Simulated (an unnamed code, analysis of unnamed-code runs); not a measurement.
## Ga2O3 (R-3c):H_i (0), local modes and isotope shifts

Aim: the vibrational modes that H_i brings to Ga2O3 (R-3c) at charge 0. Model: a cell of 80 host atoms with 1 H put in, relaxed beforehand.

Main program and level: unnamed code; plane-wave PAW DFT, PBE; finite-displacement force constants among the atoms nearest to a defect, the others at rest; PAW set soft_1.

**1. Set-up**

The cell holds 81 atoms: 32 Ga, 48 O and 1 H. Cell: a = 10.798 Å, b = 10.798 Å, c = 10.798 Å, α = 55.9°, β = 55.9°, γ = 55.9°. It derives from Ga2O3 (space group R-3c). Nearest the centre at fractional (0.526, 0.352, 0.451): O48 at 0.85 Å, Ga1 at 1.17 Å, H81 at 1.31 Å, O15 at 2.26 Å, O20 at 2.36 Å, O47 at 2.37 Å, O29 at 2.40 Å, Ga53 at 2.45 Å.

The cell's shortest repeat is 10.1 Å.

**2. Vibrational modes, charge 0, moment 1**

Forces under small displacements give the force constants. A mode that lives on the defect needs only the atoms around it, at up to six displacements each.

The 6 atoms nearest to the defect's light atom are displaced in turn, the others stay at rest.

Contents of phon.q0_M1/input.yaml:

```yaml
crystal:
  lattice:
    - [5.05795089, 2.92020934, 9.08261601]
    - [-5.05795089, 2.92020934, 9.08261601]
    - [0.0, -5.84041858, 9.08261604]
  atoms:
    - { symbol: Ga, position: [0.41104787992, 0.4375036373, 0.41701562702] }
    - { symbol: Ga, position: [0.31844631331, 0.31958545331, 0.31945692131] }
[... 6 atom lines left out ...]
    - { symbol: O, position: [0.47240264397, 0.12377651003, 0.2773945135] }
[... 2 atom lines left out ...]
    - { symbol: Ga, position: [0.32212587498, 0.32166405259, 0.81803404909] }
[... 1 atom line left out ...]
    - { symbol: Ga, position: [0.17582340268, 0.1780747918, 0.67810150628] }
    - { symbol: O, position: [0.37391065521, 0.22394856578, 0.52546256825] }
[... 3 atom lines left out ...]
    - { symbol: O, position: [0.47631419782, 0.12372150986, 0.77312993546] }
    - { symbol: O, position: [0.27641625417, 0.47354283426, 0.62099007244] }
[... 1 atom line left out ...]
    - { symbol: Ga, position: [0.32053837537, 0.82263324962, 0.32166373852] }
[... 3 atom lines left out ...]
    - { symbol: O, position: [0.21469461742, 0.52840351753, 0.37526038309] }
[... 1 atom line left out ...]
    - { symbol: O, position: [0.12285905036, 0.77809474833, 0.4728343097] }
    - { symbol: O, position: [0.46941337655, 0.62746551, 0.27424398906] }
[... 3 atom lines left out ...]
    - { symbol: Ga, position: [0.06678906794, 0.57434038568, 0.57385266446] }
    - { symbol: Ga, position: [0.17897160778, 0.67781217911, 0.67559342593] }
    - { symbol: O, position: [0.37585147864, 0.72201399931, 0.52609997714] }
[... 6 atom lines left out ...]
    - { symbol: Ga, position: [0.83204274247, 0.32629303282, 0.31330285993] }
[... 1 atom line left out ...]
    - { symbol: Ga, position: [0.67671977214, 0.17845664153, 0.17968325096] }
    - { symbol: O, position: [0.87303201338, 0.22363319929, 0.02714172185] }
    - { symbol: O, position: [0.71829852416, 0.03489564668, 0.37917564155] }
    - { symbol: O, position: [0.52224330458, 0.37763250792, 0.22011973424] }
    - { symbol: O, position: [0.61644053153, 0.30357975969, 0.46065377981] }
    - { symbol: O, position: [0.97179364597, 0.12686727103, 0.27597414942] }
    - { symbol: O, position: [0.77686286884, 0.47390952578, 0.12319670074] }
[... 2 atom lines left out ...]
    - { symbol: Ga, position: [0.56450611962, 0.06718339995, 0.57939838119] }
    - { symbol: Ga, position: [0.68986503301, 0.16102898506, 0.69250564571] }
    - { symbol: O, position: [0.87382117832, 0.22173922358, 0.52653998652] }
[... 1 atom line left out ...]
    - { symbol: O, position: [0.53346741689, 0.37052732408, 0.70769491042] }
[... 3 atom lines left out ...]
    - { symbol: Ga, position: [0.92548034923, 0.93134434351, 0.42804020854] }
[... 1 atom line left out ...]
    - { symbol: Ga, position: [0.57134700183, 0.57368727204, 0.06969767621] }
    - { symbol: Ga, position: [0.67639444084, 0.67877292146, 0.17742196237] }
[... 1 atom line left out ...]
    - { symbol: O, position: [0.72444945104, 0.52853008759, 0.37325977907] }
[... 6 atom lines left out ...]
    - { symbol: Ga, position: [0.57349446366, 0.57436813182, 0.57161621422] }
[... 3 atom lines left out ...]
    - { symbol: O, position: [0.52442044178, 0.87150743513, 0.72613092195] }
[... 2 atom lines left out ...]
    - { symbol: O, position: [0.77347069026, 0.97653669514, 0.62681584158] }
    - { symbol: H, position: [0.5766021809, 0.36436337491, 0.52731803554] }
  host:
    repeats: [2, 2, 2]
    atoms:
      - { symbol: Ga, position: [0.85584135, 0.85584135, 0.85584135] }
      - { symbol: Ga, position: [0.64415865, 0.64415865, 0.64415865] }
      # ... 8 more atoms of the perfect host
basis:
  ecutwfc: 420
  xc_grid: 2
hamiltonian:
  xc: pbe
  pseudopotentials: { kind: paw, paw: { folder: soft_1 } }
kpoints:
  mp_grid: { grid: [1, 1, 1] }
magnetization:
  spin_polarized: true
  initial_magnetization: 1
  spin_locking: { lock_magnetization: hard }
scf:
  occupations: { method: fermi_dirac, width: 0.01 }
  max_iter: 80
output: {}
checkpoint:
  read: "../q0_M1.relax_smeared.run"
  write: "../phon.q0_M1.run"
  compress: false
  write_wavefunctions: false
  write_every: 100000
phonons:
  supercell: [1, 1, 1]
  displaced_sites: [0, 47, 53, 56, 65, 80]
```

The run is started by

```
$ dft run input.yaml --threads 4 --pin off --max-ram 11304MiB --backend cpu --events-out ev --progress --plain --runs-dir out
```

Numbers of over 12 decimals in the logs are rounded to 6 here.

Output:

```text
[... repeated set-up lines and file paths are left out, and long positions are rounded to six places ...]
Engine: dft, aarch64-unknown-linux-gnu
Pseudopotentials: kind: paw
Pseudopotential: Ga, paw, valence charge 13, recommended cutoff 420 eV (normal), soft_1/Ga.paw
Pseudopotential: O, paw, valence charge 6, recommended cutoff 420 eV (normal), soft_1/O.paw
Pseudopotential: H, paw, valence charge 1, recommended cutoff 420 eV (normal), soft_1/H.paw
Functional definition: PBE
  parameter kappa = 0.804
  parameter beta = 0.066725
  exchange = pbe_x(kappa = kappa, mu = beta*pi^2/3)
  correlation = pbe_c(beta = beta)
Crystal: 81 atoms, lattice volume = 804.916 Å³
Basis set: ecut = 420 eV, 15679 PW (Γ), exchange–correlation on 150×150×150 points (8 copies of the dense FFT grid, shifted against one another)
Bands: 434, of which v1, the nominal top of the filled ones, is band 353 counted from 1 (352 counted from 0)
Symmetry: 1 space group operations
k-points: 1
Non-local potential: Ga, projectors of the file, l = 0: 2, l = 1: 2, l = 2: 3, l = 3: 1
Non-local potential: O, projectors of the file, l = 0: 2, l = 1: 2, l = 2: 1
Non-local potential: H, projectors of the file, l = 0: 2, l = 1: 1
PAW form: soft (Blöchl's): semilocal exchange-correlation on the pseudo side does not see the compensation charge
PAW one-centre angular grid: Ga, 590 points (default); XC on 64 Gauss nodes
PAW one-centre angular grid: O, 110 points (default); XC on 64 Gauss nodes
PAW one-centre angular grid: H, 110 points (default); XC on 64 Gauss nodes
Initial density: read from a saved state, or passed on in memory by an earlier SCF of this step, an earlier step, the calling program or the single point that the run made first
Starting moments: Σ|m| = 1 μB on 81 of 81 sites; this step starts from the density that it was given
Initial wavefunctions: those read from a saved state, or passed on in memory by an earlier step or the calling program
Functional: x = pbe(κ = 0.804, μ = 0.219515), c = pbe(β = 0.066725)
iter 1 solved again at ethr=1.06e-11 eV; its pass at ethr=3.10e-3 eV (dr2=7.47e-8 eV) is discarded
SCF iter   1: F=—  HF=-148333.139870 eV  |F-HF|=—  |Δ(HF+E_count)|=         —  Δρ=1.99e-6 (↑1.95e-6 ↓1.99e-6)  dr2=7.47e-8  dr2_m=1.61e-11  M=1.000 μB ∫|m|=1.189 μB  β_m=0.30  ethr=1.06e-11  ⟨swp⟩=1.0  Hψ=2414  notcnv=0
preconditioner: auto → Resta (q_TF=auto, 2.669 Å⁻¹)  ε∞=4.8  [insulator: Δε(μ)=2.498 eV  Ē_g=17.849 eV  σ=0.010 eV  W_gap=1.00  n_scr=276 (ndim 8)  ℏωp=34.8 eV  f_vac=0.017  D(μ)=0.00/eV (n_scr^D=0)  ε∞_Penn≈4.8]
spin=Collinear: Resta preconditioning applied to the charge; magnetization (m = ρ↑ − ρ↓) channel mixes plain (no charge-response kernel on spin).
SCF iter   2: F=—  HF=-148333.139870 eV  |F-HF|=—  |Δ(HF+E_count)|=   3.43e-9  Δρ=1.42e-6 (↑1.39e-6 ↓1.42e-6)  dr2=4.28e-8  dr2_m=9.82e-12  M=1.000 μB ∫|m|=1.189 μB  β_m=0.65  ethr=1.06e-11  ⟨swp⟩=2.0  Hψ=870  notcnv=0
SCF iter   3: F=—  HF=-148333.139870 eV  |F-HF|=—  |Δ(HF+E_count)|=  4.07e-10  Δρ=3.07e-7 (↑3.05e-7 ↓3.07e-7)  dr2=3.21e-9  dr2_m=9.71e-13  M=1.000 μB ∫|m|=1.189 μB  β_m=0.64  ethr=6.08e-12  ⟨swp⟩=2.0  Hψ=1565  notcnv=0
SCF iter   4: F=—  HF=-148333.139870 eV  |F-HF|=—  |Δ(HF+E_count)|=  1.46e-10  Δρ=1.41e-7 (↑1.39e-7 ↓1.41e-7)  dr2=5.46e-10  dr2_m=2.28e-13  M=1.000 μB ∫|m|=1.189 μB  β_m=0.77  ethr=1.00e-12  ⟨swp⟩=2.0  Hψ=1438  notcnv=0
SCF iter   5: F=—  HF=-148333.139870 eV  |F-HF|=—  |Δ(HF+E_count)|=  2.33e-10  Δρ=4.95e-8 (↑4.94e-8 ↓4.95e-8)  dr2=6.61e-11  dr2_m=2.89e-14  M=1.000 μB ∫|m|=1.189 μB  β_m=0.75  ethr=1.00e-12  ⟨swp⟩=1.0  Hψ=868  notcnv=0
SCF iter   6: F=-148333.139870 eV  HF=-148333.139870 eV  |F-HF|=0.00e0  |Δ(HF+E_count)|=  2.91e-11  Δρ=2.10e-8 (↑2.10e-8 ↓2.09e-8)  dr2=1.20e-11  dr2_m=1.10e-14  M=1.000 μB ∫|m|=1.189 μB  ethr=1.00e-12  ⟨swp⟩=4.0  Hψ=2341  notcnv=0
[...]
SCF 12 converged in 9 iterations: F = -148333.139848 eV  dr2 = 1.15e-12
[...]
SCF 13 converged in 4 iterations: F = -148333.139834 eV  dr2 = 1.58e-12
[...]
SCF 14 converged in 9 iterations: F = -148333.139814 eV  dr2 = 1.46e-12
[...]
SCF 33 converged in 4 iterations: F = -148333.139826 eV  dr2 = 1.61e-12
[...]
SCF 34 converged in 9 iterations: F = -148333.139829 eV  dr2 = 7.80e-13
[...]
SCF 35 converged in 4 iterations: F = -148333.139820 eV  dr2 = 1.74e-12
[...]
SCF 36 converged in 9 iterations: F = -148333.139840 eV  dr2 = 8.50e-13
[...]
SCF 37 converged in 4 iterations: F = -148333.139831 eV  dr2 = 1.63e-12
SCF converged after 6 iterations
Magnetization: 1.0000 μB (353.0000 up, 352.0000 down)
Absolute magnetization: 1.0435 μB (∫|ρ↑−ρ↓|, with the PAW one-centre terms)
Spin contamination: 0.0001 ħ² per cell (⟨S²⟩ above its minimum at these occupations)
Per-site moments (μB) at R_I (Å): [(0.00592742, 0.803339), (0.00660435, 0.796225), (0.0064003, 0.803499), [... 78 left out ...]
Free energy (F): -148333.139870 eV
Harris-Foulkes:  -148333.139870 eV  (|F-HF|=0.00e0)
Internal energy: -148333.139870 eV  (E = F + TS)
E sigma→0 (E₀):  -148333.139870 eV
Fermi energy:    10.965896 (↑ 12.468235, ↓ 9.737290) eV
--- Per-component energies (eV) ---
  E_band       = -311.775148
  E_kinetic    = 11713.681825
  E_local      = -52378.027137  (includes V_loc(G=0)·N_el)
  E_nonlocal   = -260.090736
  E_hartree    = 31209.993892
  E_xc         = -5425.313863
  E_vxc        = -6142.421547  (∫ρ·V_xc dr)
  E_paw        = -71863.516759  (= ΣΔE_a)
  E_vpaw       = -15664.934309  (= ΣTr[D̂ρ^β])
  E_aug_tail   = 0.029095  (compensation charges beyond the density's cutoff)
  E_ewald      = -61329.896188
  E_smearing   = -0.000000  (= −TS)
  E_closure    = -0.000000  (closes the sum)
  Σ components = -148333.139870   (vs F -148333.139870, Δ=0.00e0)
--- Forces (eV/Å), atoms counted from 1 ---
  atom   1  Ga     0.00183052    -0.00203031    -0.00537864
  atom   2  Ga    -0.00041924     0.00081470    -0.00150524
  [... 12 atoms left out ...]
  atom  15  O     -0.00024774     0.00022318    -0.00038225
  [... 3 atoms left out ...]
  atom  19  O     -0.00056612    -0.00102127    -0.00053140
  atom  20  O     -0.00080205    -0.00184192    -0.00104832
  [... 8 atoms left out ...]
  atom  29  O     -0.00048086     0.00204437    -0.00096681
  [... 12 atoms left out ...]
  atom  42  Ga     0.00801478     0.00409121    -0.00241103
  [... 4 atoms left out ...]
  atom  47  O      0.00001219     0.00013362    -0.00008900
  atom  48  O     -0.00315653     0.00222557    -0.00798789
  [... 4 atoms left out ...]
  atom  53  Ga    -0.00206777     0.00020909     0.00176777
  [... 27 atoms left out ...]
  atom  81  H     -0.00582171    -0.00447949     0.00842328
  max |Σ_I F_I| component: 9.26e-7 eV/Å
--- Band table (eV) ---
  k-point 0 ↑: bands = ["-10.7466", "-9.9998", "-9.3481", "-9.2897", [... 426 left out ...] "20.2025", "20.2377", "20.3170", "20.4032"]
  k-point 0 ↓: bands = ["-10.7346", "-9.9867", "-9.3355", "-9.2774", [... 426 left out ...] "20.2378", "20.2728", "20.3505", "20.4374"]
--- Phonons: 36 displaced members + reference (amplitude 0.0025 Å, Σ member SCF iterations 244) ---
  symmetry images taken by strict's conditions (phonons.symmetry_images: auto; settled by no image being taken that strict refuses)
  force constants formed among 6 of 81 sites (Ga 0, O 47, Ga 53, O 56, O 65, H 80); the other 75 at rest. The modes move the named sites alone.
  the frequencies, the zero-point energy and the sums are of the block with the acoustic sum rule laid on its rows. Row sums over every site: 7.8e-4 eV/Å² at the most
  transpose residual: 3.8e-4 eV/Å²
  largest component of a force at the reference: 8.4e-3 eV/Å on a named site, 8.0e-3 eV/Å on a site at rest
  frequencies among the named sites at Γ of the cell (cm⁻¹): 198.04 212.72 230.68 241.91 252.13 265.61 289.33 313.37 383.41 396.59 434.54 449.10 473.45 532.15 556.63 879.87 1214.07 3121.62
  unstable modes among the named sites: 0
  frequencies as built, with no sum rule (cm⁻¹): 198.04 212.72 230.68 241.91 252.13 265.61 289.33 313.37 383.41 396.59 434.53 449.10 473.45 532.15 556.63 879.88 1214.08 3121.61
  zero-point energy: 0.647521 eV/cell   skipped modes (ω ≤ 0): 0
  not written: the harmonic force-constant file, the file of eigenvectors (these modes' are written with the force constants), the density of states and the dispersion, which are of every site
```

Run time: 12 min. Hardware: 4 threads of Arm Neoverse V2, shared host; peak memory 2.2 GiB; 47 min of CPU time.

Frequencies (cm⁻¹): 198, 213, 231, 242, 252, 266, 289, 313, 383, 397, 435, 449, 473, 532, 557, 880, 1214, 3122.

The highest modes, neighbours within 0.3 cm⁻¹ together, with the atoms that hold the largest share of the mass-weighted motion:

```
mode (cm⁻¹)  modes  mostly on  share
       3122      1        H81   0.94
       1214      1        H81   0.98
        880      1        H81   0.89
        557      1  2 O atoms   0.98
        532      1  2 O atoms   0.94
        473      1  3 O atoms   0.94
        449      1  3 O atoms   0.96
        435      1  3 O atoms   0.96
        397      1  3 O atoms   0.97
        383      1        O48   0.74
        313      1  3 O atoms   0.92
        289      1       Ga54   0.50
```

Displacements in the mode at 3122 cm⁻¹, the longest set to 1:

```
atom      x      y      z
 H81  -0.52  -0.30   0.80
 O48   0.03   0.02  -0.05
```

The same force constants with one atom's mass changed (harmonic; one of equivalent atoms and modes; a selection: the three modes with most weight on each atom were tried, and rows pass where the shift fits the atom's share). 0.113 u is the muon, whose zero-point motion makes the harmonic value poor.

```
atom  mass (u)  new mass (u)  mode (cm⁻¹)  with the new mass (cm⁻¹)  old over new
 H81     1.008         0.113         3122                      9055         0.345
 H81     1.008         0.113         1214                      3593         0.338
 H81     1.008         2.014         3122                      2275         1.372
 H81     1.008         2.014         1214                       868         1.400
 H81     1.008         2.014          880                       663         1.327
 H81     1.008         3.016         3122                      1913         1.632
 H81     1.008         3.016         1214                       718         1.690
 H81     1.008         3.016          880                       587         1.499
 O57    15.999        17.999          557                       549         1.014
 O48    15.999        17.999          473                       467         1.014
 O48    15.999        17.999          397                       388         1.022
 O48    15.999        17.999          383                       368         1.043
```

**3. Summary of results**

* atoms displaced: 6
* highest modes: 3122, 1214, 880, 557 cm⁻¹
* highest mode lies on: H81, share 0.94

What this shows: The highest mode among the displaced atoms lies at 3122 cm⁻¹, with a share of 0.94 on H81. More than 3 % above the host's highest zone-centre mode (653 cm⁻¹, from a linear-response run of the host's unit cell, which may be at another functional or a lower cutoff, so it is good to some per cent) lie 3122 cm⁻¹ (H81), 1214 cm⁻¹ (H81), 880 cm⁻¹ (H81). A mode above the host's spectrum can't spread into the crystal, and holding atoms can only lower the highest mode, so that one is local unless the host has higher modes off the zone centre. In the relaxed cell the nearest neighbours of H81 are O48 at 1.00 Å, O57 at 1.76 Å and Ga54 at 2.13 Å. Whether the electrons beyond those of H⁺ bind to the hydrogen or fill the cell's lowest conduction state wasn't tested here; in the second case these are the modes of H⁺ beside free electrons. Deuterium moves the 3122 cm⁻¹ mode to 2275 cm⁻¹, a ratio of 1.372 against √2 = 1.414 for a hydrogen on a fixed wall. These values are harmonic: anharmonicity lowers a free stretch of hydrogen by some per cent, and for hydrogen in a short hydrogen bond or a bridge it is much larger. Limits: harmonic modes at zero temperature, the far atoms held, one cell of 81 atoms sampled at the zone centre, and PBE's own bond lengths, which move frequencies by a few per cent.

[Logs are printed without paths, hosts, clocks, repeated set-up lines and the standing remarks that a program may print on its own settings, such as how far it seeks lower states.]

[Hosts, paths, dates, database ids (printed as entryN), source tags and the programs' standing remarks are cut or masked in the printed files.]

[For some hosts the program warned that the k-mesh of the response run may be too coarse for force constants and the static dielectric constant; such warnings are not shown here.]
